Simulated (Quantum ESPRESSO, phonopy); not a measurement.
# Be2C (Fm-3m): phonons against volume, part 9 of 9

Aim: how the vibrations of Be2C shift with volume, and the expansion that follows.

Measurements to reproduce:
- heat capacity C_P per formula unit 43.3 J/mol/K near room temperature (given in “High-Throughput Prediction of Finite-Temperature Properties using the Quasi-Harmonic Approximation”, 2016, arXiv:1603.06924)

Quantum ESPRESSO 7.5; DFT PBE, scalar-relativistic, plane waves, GBRV ultrasoft pseudopotentials.

So far. Step 28 (Lattice dynamics at this volume, V/V0 1.05): The time given is that of the 2 pw.x runs on displaced cells behind this step.

The database entry behind the starting cell differs from later determinations by our own check (0.1 to 0.3 % short, probably kX units), so it need not match the best structure at ambient conditions.

### Step 29. How the modes move with volume

This step: DFT PBE, scalar-relativistic, plane waves, GBRV ultrasoft pseudopotentials (phonopy 4.10.0).

This step gave:

* share of modes with a negative Grüneisen parameter: 0

Mean Grüneisen, by row:

```
T (K)  heat-capacity-weighted mean  root mean square
   50                        0.995             1.037
  100                         1.25             1.317
  200                        1.305             1.355
  300                        1.303             1.347
  500                        1.296             1.337
  800                        1.292             1.333
```

Table of mean mode Grueneisen parameter by wavenumber:

```
wavenumber (cm⁻¹)  mean mode Grueneisen parameter
               16                               -
               48                               -
               80                           0.871
              112                           0.927
              143                            1.01
              175                           0.869
              207                            1.06
              239                           0.961
              271                            0.95
              303                            1.15
              334                            1.11
              366                            1.44
              398                            1.58
              430                            1.29
              462                             1.3
              494                            1.25
              526                            1.23
              557                            1.18
              589                            1.17
              621                            1.34
              653                            1.47
              685                            1.53
              717                            1.38
              748                            1.21
              780                            1.11
              812                            1.05
              844                               1
              876                           0.986
              908                           0.987
              940                           0.938
```

Volume series, by row:

```
 V/V0  V (Å³/atom)  pressure (GPa)  E - E0 (meV/atom)  gap (eV)  zero-point energy (meV/atom)  lowest on the path (cm⁻¹)  highest at Gamma without the LO-TO term (cm⁻¹)
 0.97        6.568           6.493              4.213     1.186                         118.5                        0.1                                           723.4
0.985        6.669           3.137              1.089      1.18                           116                        0.1                                             709
    1        6.771           0.001                  0     1.173                         113.8                        0.1                                           696.1
1.015        6.872           -2.93              0.833     1.167                         111.7                        0.1                                           683.7
 1.03        6.974          -5.669              3.466      1.16                         109.6                        0.1                                           671.6
 1.05        7.109          -9.045              9.564     1.151                         106.8                        0.1                                             656
```

Table of optical frequency at Gamma without the LO-TO term by V/V0:

```
  V/V0  mode 4 (cm⁻¹)  mode 7 (cm⁻¹)
0.9700            673            723
0.9850            654            709
1.0000            636            696
1.0150            619            684
1.0300            602            672
1.0500            579            656
```

Grüneisen at points, by row:

```
point  branch  frequency (cm⁻¹)  mode Grüneisen parameter
    Γ       4             636.3                      1.85
    Γ       6             696.1                      1.21
    Γ       9             929.7                      1.07
    X       1             397.2                      1.91
    X       3             414.3                      1.76
    X       4             604.6                      0.86
    X       6             724.8                      1.63
    X       8             772.4                      1.11
    X       9               955                      0.81
    U       1             398.3                      1.98
    U       2             435.6                       1.8
    U       3             495.2                      1.29
    U       4             569.8                      0.77
    U       5             672.3                      1.11
    U       6             718.1                      1.66
    U       7             727.2                      1.24
    U       8             734.2                      1.25
    U       9             896.8                      0.91
    K       1             398.3                      1.98
    K       2             435.6                       1.8
    K       3             495.2                      1.29
    K       4             569.8                      0.77
    K       5             672.3                      1.11
    K       6             718.1                      1.66
    K       7             727.2                      1.24
    K       8             734.2                      1.25
    K       9             896.8                      0.91
    L       1             418.2                      0.61
    L       3             600.8                      1.31
    L       5             622.4                      1.58
    L       6             664.2                      1.87
    L       8             790.7                      0.95
    L       9             795.4                      0.84
    W       1             370.3                      2.25
    W       2             443.2                      1.52
    W       3             573.6                      1.14
    W       5             621.2                      1.11
    W       6             698.3                      1.42
    W       8             827.2                      1.17
    W       9             857.4                      0.93
```

The printed pressures lie 0.14 GPa below −dE/dV of the same runs on average, in a series that spans 16 GPa: energy and stress disagree, as they do when the basis is incomplete, so the pressures are not converged.

### Step 30. Free-energy fit

This step gave:

- volume expansion coefficient at 300 K: 21.98 1e-6/K
- isothermal bulk modulus at 300 K: 191.4 GPa
- C_P at 300 K: 13.43 J/mol-atom/K
- Grüneisen parameter at 300 K: 1.313

Energy (each curve on its own zero) against volume; values in meV/atom:

```
volume (Å³/atom)  static  F at 0 K  F at 300 K  F at 1300 K
           6.568    4.21      9.95        10.7           22
           6.669    1.09      4.39        4.84         11.5
           6.771       0      1.09        1.27         3.62
           6.872    0.83     -0.23       -0.34        -2.29
           6.974    3.47       0.3       -0.12        -6.38
           7.109    9.56      3.66        2.82        -9.26
```

Phonopy-qha, vinet fit of F(V) at each temperature; no electronic free energy. Qha vinet, by row:

```
T (K)  fitted volume (Å³/atom)  alpha_V (1e-6/K)  B_T (GPa)  C_P (J/mol-atom/K)  Grueneisen
  100                    6.892              1.89        195               1.127        1.37
  150                    6.894               6.3      194.6               3.836       1.326
  200                    6.897             11.96      193.9               7.313       1.317
  250                    6.902             17.37      192.8               10.63       1.315
  300                    6.909             21.98      191.4               13.43       1.313
  350                    6.917             25.73      189.7               15.67       1.313
  400                    6.926              28.8      187.9               17.44       1.314
  450                    6.937             31.34      185.9               18.85       1.315
  500                    6.948             33.49      183.7               19.97       1.317
  550                     6.96             35.38      181.3               20.89       1.321
  600                    6.973             37.09      178.8               21.64       1.324
  650                    6.986             38.69      176.1               22.28       1.329
  700                        7             40.22      173.2               22.82       1.335
  750                    7.014             41.74      170.1                23.3       1.341
  800                    7.029             43.26      166.8               23.72       1.348
```

Table of volume expansion coefficient, phonopy-qha, Vinet by temperature:

```
temperature (K)  volume expansion coefficient, phonopy-qha, Vinet (1e-6/K)
             75                                                       0.69
            100                                                       1.89
            150                                                        6.3
            175                                                       9.09
            225                                                       14.8
            250                                                       17.4
            300                                                       22.0
            325                                                       23.9
            350                                                       25.7
            400                                                       28.8
            425                                                       30.1
            475                                                       32.5
            500                                                       33.5
            550                                                       35.4
            575                                                       36.3
            600                                                       37.1
            650                                                       38.7
            675                                                       39.5
            725                                                       41.0
            750                                                       41.7
            800                                                       43.3
            825                                                       44.0
```

The fit gives a volume expansion of 22.0 × 10⁻⁶/K at 300 K.

### Step 31. Outcome

* volume expansion coefficient at 300 K: 21.98 1e-6/K
* isothermal bulk modulus at 300 K: 191.4 GPa
* C_P at 300 K: 13.43 J/mol-atom/K
* Grüneisen parameter at 300 K: 1.313
* mean mode Grüneisen parameter at 300 K: 1.30

**Reading.** Near room temperature Be2C expands by 22.0 × 10⁻⁶/K in volume by PBE, with C_P = 13.4 J/(mol K) per mole of atoms and B_T = 191 GPa. The q-mesh is coarse, and the expansion can converge slowly with it. The table stops at 825 K because beyond it the fitted volume comes within 1 % of the largest computed cell, where the fit loses its support. C_P at room temperature is 54 % of the classical 3R an atom, so the stiffest modes are still partly frozen out. A measured heat capacity per formula unit near room temperature is 43.3 J/mol/K (arXiv:1603.06924); the calculated 40.3 J/mol/K differs by -7 %. The heat-capacity-weighted Grüneisen parameter goes from 0.995 at 50 K to 1.29 at 800 K. Weighting γ by the density of states and each mode's heat capacity at 300 K, modes below 320 cm⁻¹ give about 4 % of the sum of γC that drives the expansion, those up to 650 cm⁻¹ 62 % and the rest 34 %. Among the labelled points γ is largest for branch 1 at W (370 cm⁻¹, 2.2) and smallest for branch 1 at L (418 cm⁻¹, 0.61). The supercell is small: only its own wavevectors are exact, and branches between them are interpolated and can be misplaced. The printed pressures lie 0.14 GPa below −dE/dV of the same runs on average, in a series that spans 16 GPa: energy and stress disagree, as they do when the basis is incomplete, so the pressures are not converged.

Measured cost of this study's runs, whether or not they are used above (PBE, Be2C, cutoff 45 Ry), on shared hosts:

| program | run | atoms | k-mesh | supercell | hardware | runs | wall time |
| --- | --- | --- | --- | --- | --- | --- | --- |
| Quantum ESPRESSO's pw.x | SCF | 3 | 8×8×8 | – | 8 MPI ranks of Arm Neoverse V1 | 1 | 1.5 s |
| Quantum ESPRESSO's pw.x | cell relaxation | 3 | 12×12×12 | – | 8 MPI ranks of Arm Neoverse V1 | 1 | 5.4 s |
| Quantum ESPRESSO's pw.x | SCF | 3 | 12×12×12 | – | 8 MPI ranks of Arm Neoverse V1 | 6 | 2.2 to 3 s each |
| Quantum ESPRESSO's ph.x | phonons by linear response | 3 | 12×12×12 | – | 8 MPI ranks of Arm Neoverse V1 | 6 | 30 to 32 s each |
| Quantum ESPRESSO's pw.x | SCF | 24 in the unit cell | 4×4×4 | 2×2×2 | 4 MPI ranks of Arm Neoverse V1 | 7 | 82 s to 2 min each |

Each time is that of one step. Some steps read the files of earlier runs, which need not all be listed here.

[Logs are printed without paths, hosts, clocks, repeated set-up lines and the standing remarks that a program may print on its own settings, such as how far it seeks lower states.]

[Hosts, paths, dates, database ids (printed as entryN), source tags and the programs' standing remarks are cut or masked in the printed files.]

[A step with changed settings may run another functional than the one named; its input shows which.]

[Of the runs on displaced cells, only some may be shown.]
